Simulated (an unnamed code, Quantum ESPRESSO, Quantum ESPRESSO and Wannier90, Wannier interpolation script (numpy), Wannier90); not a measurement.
# CdAg: spin Hall conductivity from Wannier functions

Wanted: a Wannier model of CdAg with spin–orbit coupling and its spin Hall conductivity.

Calculated with Quantum ESPRESSO and Wannier90; PBE, plane waves, spinors with spin–orbit coupling; Wannier interpolation.

### 1. The structure

The structure is trigonal, space group R-3m (No. 166). The conventional cell has a = 3.021 Å, b = 3.021 Å, c = 14.350 Å, α = 90.00°, β = 90.00°, γ = 120.00°. Nearest to Cd lie 6 Ag at 2.96 Å and 6 Cd at 3.02 Å. Nearest to Ag lie 6 Cd at 2.96 Å and 6 Ag at 3.02 Å. Farther neighbours are not listed.

As a file:

```cif
data_structure
_symmetry_space_group_name_H-M 'R-3m:H'
_symmetry_Int_Tables_number 166
_cell_length_a 3.0214
_cell_length_b 3.0214
_cell_length_c 14.3502
_cell_angle_alpha 90.000
_cell_angle_beta 90.000
_cell_angle_gamma 120.000
_cell_volume 113.45
loop_
_atom_site_label
_atom_site_type_symbol
_atom_site_symmetry_multiplicity
_atom_site_Wyckoff_symbol
_atom_site_fract_x
_atom_site_fract_y
_atom_site_fract_z
_atom_site_occupancy
Cd1 Cd 3 b 0.66667 0.33333 0.83333 1
Ag1 Ag 3 a 0.00000 0.00000 0.00000 1
```

The cell is taken from the Materials Project. The cell comes from a database of computed structures and need not be a phase that has been made.

### 2. Self-consistent run

Without spin–orbit coupling the spin Hall conductivity of a non-magnetic crystal vanishes, so the run uses two-component states. It also sets the energy scale for the windows of the Wannier step.

Input file scf.in:

```
&control
  calculation = 'scf', prefix = 'w', outdir = './tmp', pseudo_dir = './pseudo'
/
&system
  ibrav = 0, nat = 2, ntyp = 2
  ecutwfc = 87
  occupations = 'smearing', smearing = 'fd', degauss = 0.003675
  nbnd = 55
  noncolin = .true., lspinorb = .true.
/
&electrons
  conv_thr = 1e-09, mixing_beta = 0.4, mixing_mode = 'plain', electron_maxstep = 100
/
CELL_PARAMETERS angstrom
 1.51070472 0.87220578 4.78338917
 -1.51070472 0.87220578 4.78338917
 0.00000000 -1.74441156 4.78338917
ATOMIC_SPECIES
 Cd 1.0 Cd.upf
 Ag 1.0 Ag.upf
ATOMIC_POSITIONS crystal
 Cd 0.50000000 0.50000000 0.50000000
 Ag 0.00000000 0.00000000 0.00000000
K_POINTS automatic
 8 8 8 0 0 0
```

On the command line:

```sh
$ OMP_NUM_THREADS=1 mpirun -n 4 pw.x -nk 4 -in scf.in > scf.out
```

The program printed:

```text
[excerpt: banner, timings and solver notes left out]
Program PWSCF v.7.5 starts
     bravais-lattice index     =            0
     lattice parameter (alat)  =       9.6216  a.u.
     unit-cell volume          =     255.2008 (a.u.)^3
     number of atoms/cell      =            2
     number of atomic types    =            2
     number of electrons       =        39.00
     number of Kohn-Sham states=           55
     kinetic-energy cutoff     =      87.0000  Ry
     charge density cutoff     =     348.0000  Ry
     scf convergence threshold =      1.0E-09
     mixing beta               =       0.4000
     number of iterations used =            8  plain     mixing
     Exchange-correlation= PBE
                           (   1   4   3   4   0   0   0)
     Non magnetic calculation with spin-orbit
     celldm(1)=   9.621617  celldm(2)=   0.000000  celldm(3)=   0.000000
     celldm(4)=   0.000000  celldm(5)=   0.000000  celldm(6)=   0.000000
     crystal axes: (cart. coord. in units of alat)
               a(1) = (   0.296709   0.171305   0.939478 )
               a(2) = (  -0.296709   0.171305   0.939478 )
               a(3) = (   0.000000  -0.342610   0.939478 )
     reciprocal axes: (cart. coord. in units 2 pi/alat)
               b(1) = (  1.685154  0.972924  0.354807 )
               b(2) = ( -1.685154  0.972924  0.354807 )
               b(3) = (  0.000000 -1.945848  0.354807 )
     PseudoPot. # 1 for Cd read from file:
     ./pseudo/Cd.upf
     Pseudo is Norm-conserving + core correction, Zval = 20.0
     Generated using ONCVPSP code by D. R. Hamann
     PseudoPot. # 2 for Ag read from file:
     ./pseudo/Ag.upf
     Pseudo is Norm-conserving + core correction, Zval = 19.0
     Generated using ONCVPSP code by D. R. Hamann
     atomic species   valence    mass     pseudopotential
     Cd               20.00     1.00000     Cd( 1.00)
     Ag               19.00     1.00000     Ag( 1.00)
     12 Sym. Ops., with inversion, found
   Cartesian axes
     site n.     atom                  positions (alat units)
         1        Cd     tau(   1) = (   0.0000000   0.0000000   1.4092167  )
         2        Ag     tau(   2) = (   0.0000000   0.0000000   0.0000000  )
     number of k points=    65  Fermi-Dirac smearing, width (Ry)=  0.0037
                       cart. coord. in units 2pi/alat
        k(    1) = (   0.0000000   0.0000000   0.0000000), wk =   0.0019531
        k(    2) = (   0.0000000  -0.2432310   0.0443509), wk =   0.0117188
[... cut ...]
   -45.8144 -45.8144 -42.7834 -42.7834 -37.7142 -37.7142 -37.6418 -37.6418
     6.8384   6.8384   6.9731   6.9731   7.5939   7.5939   7.7397   7.7397
     8.0055   8.0055   9.4919   9.4919  10.4928  10.4928  11.4373  11.4373
    11.6094  11.6094  11.9781  11.9781  12.3427  12.3427  12.5530  12.5530
    25.0967  25.0967  26.7642  26.7642  27.6438  27.6438  29.3486  29.3486
    30.3726  30.3726  31.7783  31.7783  33.1415  33.1415  34.4802
          k = 1.4745 0.6081-0.1774 (  3494 PWs)   bands (ev):
   -86.5644 -86.5644 -75.7830 -75.7830 -51.6555 -51.6555 -45.8402 -45.8402
   -45.8157 -45.8157 -42.7886 -42.7886 -37.7175 -37.7175 -37.6541 -37.6541
     6.8998   6.8998   6.9878   6.9878   7.5217   7.5217   7.8062   7.8062
     7.9209   7.9209   9.9166   9.9166  10.9888  10.9888  11.4028  11.4028
    11.9020  11.9020  12.2955  12.2955  12.4993  12.4993  12.7237  12.7237
    25.2589  25.2589  25.4367  25.4367  26.4561  26.4561  26.6589  26.6589
    29.9858  29.9858  30.2061  30.2061  32.9661  32.9661  33.3895
          k = 0.0000 0.0000-0.5322 (  3488 PWs)   bands (ev):
   -86.5656 -86.5656 -75.7853 -75.7853 -51.6504 -51.6504 -45.8273 -45.8273
   -45.8133 -45.8133 -42.7803 -42.7803 -37.7125 -37.7125 -37.6344 -37.6344
     6.7473   6.7473   6.9477   6.9477   7.5537   7.5537   7.8293   7.8293
     8.0979   8.0979   9.4147   9.4147  10.0282  10.0282  11.3500  11.3500
    11.4106  11.4106  11.9014  11.9014  12.3040  12.3040  12.5197  12.5197
    25.4729  25.4729  25.8345  25.8345  30.8768  30.8768  31.6265  31.6265
    31.7232  31.7232  32.2492  32.2492  32.6350  32.6350  32.8637
     the Fermi energy is    16.4778 ev
!    total energy              =    -660.62203530 Ry
     estimated scf accuracy    <          2.8E-11 Ry
     smearing contrib. (-TS)   =      -0.00038340 Ry
     internal energy E=F+TS    =    -660.62165191 Ry
     The total energy is F=E-TS. E is the sum of the following terms:
     one-electron contribution =    -294.54813747 Ry
     hartree contribution      =     165.08567165 Ry
     xc contribution           =     -94.79592138 Ry
     ewald contribution        =    -436.36326471 Ry
     convergence has been achieved in  10 iterations
     XML data file, charge density, pseudopotentials, collected wavefunctions
     Called by init_run:
     Called by electrons:
     Called by c_bands:
     Called by *egterg:
     Called by h_psi:
                                        0.00s GPU  (     699 calls)
     General routines
     Parallel routines
=------------------------------------------------------------------------------=
   JOB DONE.
=------------------------------------------------------------------------------=
=------------------------------------------------------------------------------=
   JOB DONE.
=------------------------------------------------------------------------------=
```

The job ended after 4.2 min (4 MPI ranks of Arm Neoverse V1, shared host; 17 min of CPU time).

This step gave:

```yaml
fermi_energy: 16.48 eV
```

The run, held to time reversal, converged; its Fermi energy lies at 16.48 eV on this program's zero.

### 3. Reference path

A path that lies mostly off the mesh serves as the test of the interpolation.

Input file bands.in:

```
&control
  calculation = 'bands', prefix = 'w', outdir = './tmp', pseudo_dir = './pseudo', verbosity = 'low'
/
&system
  ibrav = 0, nat = 2, ntyp = 2
  ecutwfc = 87
  occupations = 'smearing', smearing = 'fd', degauss = 0.003675
  nbnd = 55
  noncolin = .true., lspinorb = .true.
/
&electrons
  conv_thr = 1e-09, mixing_beta = 0.4, mixing_mode = 'plain', electron_maxstep = 100, diago_full_acc = .true.
/
CELL_PARAMETERS angstrom
 1.51070472 0.87220578 4.78338917
 -1.51070472 0.87220578 4.78338917
 0.00000000 -1.74441156 4.78338917
ATOMIC_SPECIES
 Cd 1.0 Cd.upf
 Ag 1.0 Ag.upf
ATOMIC_POSITIONS crystal
 Cd 0.50000000 0.50000000 0.50000000
 Ag 0.00000000 0.00000000 0.00000000
K_POINTS crystal_b
6
 0.00000000 0.00000000 0.00000000 10
 0.50000000 0.50000000 0.50000000 10
 0.81116795 0.18883205 0.50000000 10
 0.50000000 -0.18883205 0.18883205 10
 0.50000000 0.00000000 -0.00000000 10
 0.00000000 0.00000000 0.00000000 10
```

On the command line:

```sh
$ OMP_NUM_THREADS=1 mpirun -n 4 pw.x -nk 4 -in bands.in > bands.out
```

The program printed:

```text
[excerpt: banner, timings and solver notes left out]
[banner, memory and clock lines left out]
     bravais-lattice index     =            0
     lattice parameter (alat)  =       9.6216  a.u.
     unit-cell volume          =     255.2008 (a.u.)^3
     number of atoms/cell      =            2
     number of atomic types    =            2
     number of electrons       =        39.00
     number of Kohn-Sham states=           55
     kinetic-energy cutoff     =      87.0000  Ry
     charge density cutoff     =     348.0000  Ry
     Exchange-correlation= PBE
[...]
-86.5661 -86.5661 -75.7854 -75.7854 -51.6507 -51.6507 -45.8276 -45.8276
   -45.8140 -45.8140 -42.7802 -42.7802 -37.7122 -37.7122 -37.6345 -37.6345
     6.7134   6.7134   6.9299   6.9299   7.5289   7.5289   7.7113   7.7113
     7.8913   7.8913   8.0405   8.0405  10.7642  10.7642  11.4755  11.4755
    11.9601  11.9601  12.3616  12.3616  12.6119  12.6119  14.9891  14.9891
    17.8962  17.8962  29.9179  29.9179  30.6045  30.6045  31.1594  31.1594
    31.1695  31.1695  33.3310  33.3310  33.7017  33.7017  34.6151
     XML data file, pseudopotentials, collected wavefunctions
                                        0.00s GPU  (     515 calls)
                                        0.00s GPU  (     515 calls)
```

Run time: 2.2 min. Hardware: 4 MPI ranks; 9 min of CPU time.

### 4. States on the Wannier mesh

This interface needs every point of a uniform mesh, without symmetry, and many empty states for the outer window.

Input file nscf.in:

```
&control
  calculation = 'nscf', prefix = 'w', outdir = './tmp', pseudo_dir = './pseudo', verbosity = 'low'
/
&system
  ibrav = 0, nat = 2, ntyp = 2
  ecutwfc = 87
  occupations = 'smearing', smearing = 'fd', degauss = 0.003675
  nbnd = 90
  noncolin = .true., lspinorb = .true.
  nosym = .true., noinv = .true.
/
&electrons
  conv_thr = 1e-09, mixing_beta = 0.4, mixing_mode = 'plain', electron_maxstep = 100, diago_full_acc = .true.
/
CELL_PARAMETERS angstrom
 1.51070472 0.87220578 4.78338917
 -1.51070472 0.87220578 4.78338917
 0.00000000 -1.74441156 4.78338917
ATOMIC_SPECIES
 Cd 1.0 Cd.upf
 Ag 1.0 Ag.upf
ATOMIC_POSITIONS crystal
 Cd 0.50000000 0.50000000 0.50000000
 Ag 0.00000000 0.00000000 0.00000000
K_POINTS crystal
125
 0.0000000000 0.0000000000 0.0000000000 0.00800000
 0.0000000000 0.0000000000 0.2000000000 0.00800000
 0.0000000000 0.0000000000 0.4000000000 0.00800000
 ... (the rest of the uniform mesh)
```

On the command line:

```sh
$ OMP_NUM_THREADS=1 mpirun -n 4 pw.x -nk 4 -in nscf.in > nscf.out
```

The program printed:

```text
[excerpt: banner, timings and solver notes left out]
[banner, memory and clock lines left out]
     bravais-lattice index     =            0
     lattice parameter (alat)  =       9.6216  a.u.
     unit-cell volume          =     255.2008 (a.u.)^3
     number of atoms/cell      =            2
     number of atomic types    =            2
     number of electrons       =        39.00
     number of Kohn-Sham states=           90
     kinetic-energy cutoff     =      87.0000  Ry
     charge density cutoff     =     348.0000  Ry
[...]
Dense  grid:    27995 G-vectors     FFT dimensions: (  60,  60,  60)
     The potential is recalculated from file :
     ./tmp/w.save/charge-density
     Starting wfcs are   40 randomized atomic wfcs +   50 random wfcs
     Band Structure Calculation
     End of band structure calculation
     Number of k-points >= 100: set verbosity='high' to print the bands.
     the Fermi energy is    16.3806 ev
     (compare with:    16.4778 eV, computed in scf)
     XML data file, pseudopotentials, collected wavefunctions
                                        0.00s GPU  (    1338 calls)
                                        0.00s GPU  (    1338 calls)
```

It took 12 min on 4 MPI ranks.

### 5. Overlaps, projections and spin matrices

Overlaps between neighbouring points give spreads and the position operator; the spin matrices serve the spin current.

Input file pw2wan.in:

```
&inputpp
  outdir = './tmp', prefix = 'w', seedname = 'w'
  write_mmn = .true., write_amn = .true., write_spn = .true., spn_formatted = .true.
/
```

On the command line:

```sh
$ OMP_NUM_THREADS=1 mpirun -n 4 pw2wannier90.x -in pw2wan.in > pw2wannier90.out
```

The program printed:

```text
[excerpt: banner, timings and solver notes left out]
[banner, memory and clock lines left out]
     Reading nscf_save data
     ./tmp/w.save/
     IMPORTANT: XC functional enforced from input :
     Exchange-correlation= PBE
                           (   1   4   3   4   0   0   0)
     Any further DFT definition will be discarded
     Please, verify this is what you really want
     Reading collected, re-writing distributed wavefunctions
      Spin CASE ( non-collinear )
  Wannier mode is: standalone
  -----------------
  *** Reading nnkp
  -----------------
[...]
0.000000    0.000000    1.409217  1  1  1    1.000000
[... cut ...]
  *** Compute  A projections
  Number of local k points =      125
  AMN calculated
  ---------------
  *** Compute  M
  ---------------
  Number of local k points =      125
  MMN calculated
  ------------------
  *** Compute  Spin
  ------------------
  Number of local k points =      125
  SPIN calculated
  *** Orbital terms are not computed
  *** SHC terms are not computed
  ----------------
  *** Write bands
  ----------------
  *** Plot info is not printed
  *** Parity info is not printed
  ------------
  *** Stop pp
  ------------
     Internal routines:
     Internal routines:
```

Elapsed: 98 s, on 4 MPI ranks; 6.5 min of CPU time.

### 6. Wannier90

Wannier90 first disentangles the subspace, then fixes the gauge.

Input file w.win:

```
num_wann = 36
num_bands = 74
exclude_bands = 1-16
dis_win_max = 52.47
dis_froz_max = 19.48
dis_num_iter = 200
dis_conv_tol = 1e-7
dis_mix_ratio = 0.8
num_iter = 200
conv_tol = 1e-6
conv_window = 4
num_print_cycles = 50
guiding_centres = true
spinors = true
spn_formatted = true
write_u_matrices = true
begin projections
f=0.500000,0.500000,0.500000:s;p;d
f=0.000000,0.000000,0.000000:s;p;d
end projections
begin unit_cell_cart
ang
 1.51070472 0.87220578 4.78338917
 -1.51070472 0.87220578 4.78338917
 0.00000000 -1.74441156 4.78338917
end unit_cell_cart
begin atoms_frac
Cd 0.50000000 0.50000000 0.50000000
Ag 0.00000000 0.00000000 0.00000000
end atoms_frac
mp_grid = 5 5 5
begin kpoints
 0.0000000000 0.0000000000 0.0000000000
 0.0000000000 0.0000000000 0.2000000000
 0.0000000000 0.0000000000 0.4000000000
 ... (the rest of the uniform mesh)
end kpoints
```

On the command line:

```sh
$ OMP_NUM_THREADS=1 mpirun -n 4 wannier90.x w > wannier90.out
```

The program printed:

```text
[excerpt: banners, tables of k-points and intermediate centres left out]
                                    SYSTEM
                                    ------
                              Lattice Vectors (Ang)
                    a_1     1.510705   0.872206   4.783389
                    a_2    -1.510705   0.872206   4.783389
                    a_3     0.000000  -1.744412   4.783389
                   Unit Cell Volume:      37.81686  (Ang^3)
                        Reciprocal-Space Vectors (Ang^-1)
                    b_1     2.079554   1.200631   0.437848
                    b_2    -2.079554   1.200631   0.437848
                    b_3    -0.000000  -2.401263   0.437848
 *----------------------------------------------------------------------------*
 |   Site       Fractional Coordinate          Cartesian Coordinate (Ang)     |
 +----------------------------------------------------------------------------+
 | cd   1   0.50000   0.50000   0.50000   |    0.00000   0.00000   7.17508    |
 | ag   1   0.00000   0.00000   0.00000   |    0.00000   0.00000   0.00000    |
 *----------------------------------------------------------------------------*
                                ------------
                                K-POINT GRID
                                ------------
             Grid size =  5 x  5 x  5      Total points =  125
 *---------------------------------- MAIN ------------------------------------*
 |  Number of Wannier Functions               :                36             |
 |  Number of Objective Wannier Functions     :                36             |
 |  Number of input Bloch states              :                74             |
[... cut ...]
  WF centre and spread    4  (  0.016318, -0.069481,  6.549514 )     1.12576306
  WF centre and spread    5  ( -0.657505, -0.178017,  7.079536 )     1.05870323
  WF centre and spread    6  ( -0.660377, -0.137143,  7.216463 )     1.05717901
  WF centre and spread    7  (  0.060512,  0.687919,  7.075488 )     1.10303193
  WF centre and spread    8  (  0.102525,  0.685770,  7.162854 )     1.10877252
  WF centre and spread    9  ( -0.007330, -0.009426,  6.701313 )     0.97461323
  WF centre and spread   10  ( -0.005817,  0.012769,  7.727144 )     1.03792822
  WF centre and spread   11  ( -0.012873,  0.001835,  7.240923 )     0.57100200
  WF centre and spread   12  ( -0.006900, -0.002507,  7.135097 )     0.55213268
  WF centre and spread   13  (  0.001137,  0.010790,  7.221511 )     0.55582269
  WF centre and spread   14  (  0.000572,  0.025401,  7.157410 )     0.54662354
  WF centre and spread   15  ( -0.004159, -0.401082,  7.191538 )     0.86729569
  WF centre and spread   16  ( -0.010210, -0.400120,  7.207340 )     0.86459102
  WF centre and spread   17  ( -0.037596,  0.116721,  7.178382 )     0.62983638
  WF centre and spread   18  ( -0.052805,  0.115647,  7.181211 )     0.62850393
  WF centre and spread   19  ( -0.146678, -0.334910,  0.643300 )     1.16914881
  WF centre and spread   20  (  0.569440, -0.307101, -0.292143 )     1.12563651
  WF centre and spread   21  ( -0.178130, -0.285027, -0.666056 )     1.17164078
  WF centre and spread   22  (  0.216182, -0.098137,  0.705031 )     1.17817001
  WF centre and spread   23  (  0.717295, -0.035220,  0.054613 )     1.18906179
  WF centre and spread   24  ( -0.658797, -0.228272, -0.203032 )     1.11350082
  WF centre and spread   25  ( -0.123522,  0.715542, -0.014042 )     1.17614525
  WF centre and spread   26  (  0.125834,  0.691114, -0.183441 )     1.15574438
  WF centre and spread   27  ( -0.079466, -0.227863,  0.019556 )     0.85730623
  WF centre and spread   28  ( -0.008899,  0.008451, -0.380730 )     0.92237275
  WF centre and spread   29  (  0.113966, -0.006273, -0.064691 )     0.71924065
  WF centre and spread   30  ( -0.167583,  0.011519,  0.220106 )     0.83099509
  WF centre and spread   31  ( -0.009151,  0.159952, -0.007342 )     0.78803559
  WF centre and spread   32  (  0.008226,  0.077624,  0.134936 )     0.73274656
  WF centre and spread   33  ( -0.407066,  0.016773,  0.028175 )     0.96176791
  WF centre and spread   34  (  0.016741, -0.306596,  0.007465 )     0.87777798
  WF centre and spread   35  (  0.117451,  0.008493,  0.004803 )     0.70957992
  WF centre and spread   36  ( -0.099934,  0.152101, -0.011612 )     0.75833649
  Sum of centres and spreads (  0.008331,  0.015916,129.140244 )    33.40203789
         Spreads (Ang^2)       Omega I      =    25.656272588
        ================       Omega D      =     0.018569529
                               Omega OD     =     7.727195772
    Final Spread (Ang^2)       Omega Total  =    33.402037888
 Writing checkpoint file w.chk... done
 *---------------------------------------------------------------------------*
 |                               PLOTTING                                    |
 *---------------------------------------------------------------------------*
 *===========================================================================*
 *===========================================================================*
 All done: wannier90 exiting
```

This step gave:

| Item | Value |
| --- | --- |
| gauge-invariant spread | 25.66 Å² |
| diagonal spread | 0.01857 Å² |
| off-diagonal spread | 7.727 Å² |
| total spread | 33.40 Å² |

(Continued in part 2 of 2.)

[Logs and program files are shortened in this print: banners, set-up blocks, solver, clock and traceback lines can be left out without a mark of their own.]

[Logs are printed without paths, hosts, clocks, repeated set-up lines and the standing remarks that a program may print on its own settings, such as how far it seeks lower states.]

[Hosts, paths, dates, database ids (printed as entryN), source tags and the programs' standing remarks are cut or masked in the printed files.]

[Where a cell is said to come from a database of computed structures, the database is the Materials Project.]

[Lattice constants of own cells that a recipe calls measured were typed without a cited source.]
